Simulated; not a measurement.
The system is EuCu2Ge2, space group I4/mmm.

```yaml
crystal:
  lattice:
    - [-2.08367, 2.08367, 5.08808]
    - [4.16735, -4.16735, 10.17615]
    - [2.08367, 2.08367, -5.08808]
  atoms:
    - { symbol: Eu, position: [0.00000, 0.00000, 0.00000] }
    - { symbol: Eu, position: [0.00000, 0.50000, 0.00000] }
    - { symbol: Cu, position: [0.25000, 0.37500, 0.50000] }
    - { symbol: Cu, position: [0.25000, 0.87500, 0.50000] }
    - { symbol: Cu, position: [0.75000, 0.12500, 0.50000] }
    - { symbol: Cu, position: [0.75000, 0.62500, 0.50000] }
    - { symbol: Ge, position: [0.62408, 0.31204, 0.00000] }
    - { symbol: Ge, position: [0.62408, 0.81204, 0.00000] }
    - { symbol: Ge, position: [0.37592, 0.18796, 0.00000] }
    - { symbol: Ge, position: [0.37592, 0.68796, 0.00000] }
```

Computed with an electronic-structure code: PBEsol with U = 6 eV on Eu f; plane-wave spin-polarised DFT, collinear, default PAW files, self-consistent single point. Settings: cutoff 420 eV, 14×7×14 k-mesh, Fermi-Dirac occupations, smearing width 0.1 eV, search for lower states off, initial order antiferro q=(0,1/2,0) +-, supercell matrix ([1, 0, 0], [0, 2, 0], [0, 0, 1]), start orbitals atoms, PAW set soft 2, starting moments 7 -7 0 0 0 0 0 0 0 0 μB. Functional: PBEsol with U = 6 eV on Eu f. The cell is a computed entry of a database, at its computed volume; whether it is the phase that this substance takes at low temperature was not checked, so the results belong to this structure alone. The program's own search for lower states was off in the run that this rests on. The 4f shell is half filled, so it carries no orbital moment to first order.

Question: What does the calculation give for the site moment?

By Hund's rule a half-filled 4f shell holds seven parallel spins, so Eu carries about 7 μB. Opposed moments of equal size cancel, so the cell has no net moment. Symmetry leaves 3 kinds of site among the 10 atoms, and equivalent atoms carry values of equal size. Of the site moment by atom, the largest in size is 6.88 μB, on Eu1.

Site moment by atom:

```csv
atom,site moment (μB)
Eu1,6.88
Eu2,-6.88
Cu3,0.00
Cu4,0.00
Cu5,0.00
Cu6,0.00
Ge7,0.00
Ge8,0.00
Ge9,0.00
Ge10,0.00
```

Measured cost: 4 min on 4 threads of Arm Neoverse V2, shared host (SCF, PBEsol+U, spin-polarised, EuCu2Ge2, 10 atoms, k-mesh 14×7×14, cutoff 420 eV).

[Logs and program files are shortened in this print: banners, set-up blocks, solver, clock and traceback lines can be left out without a mark of their own.]

[Logs are printed without paths, hosts, clocks, repeated set-up lines and the standing remarks that a program may print on its own settings, such as how far it seeks lower states.]

[Hosts, paths, dates, database ids (printed as entryN), source tags and the programs' standing remarks are cut or masked in the printed files.]

[Where a cell is said to come from a database of computed structures, the database is the Materials Project.]
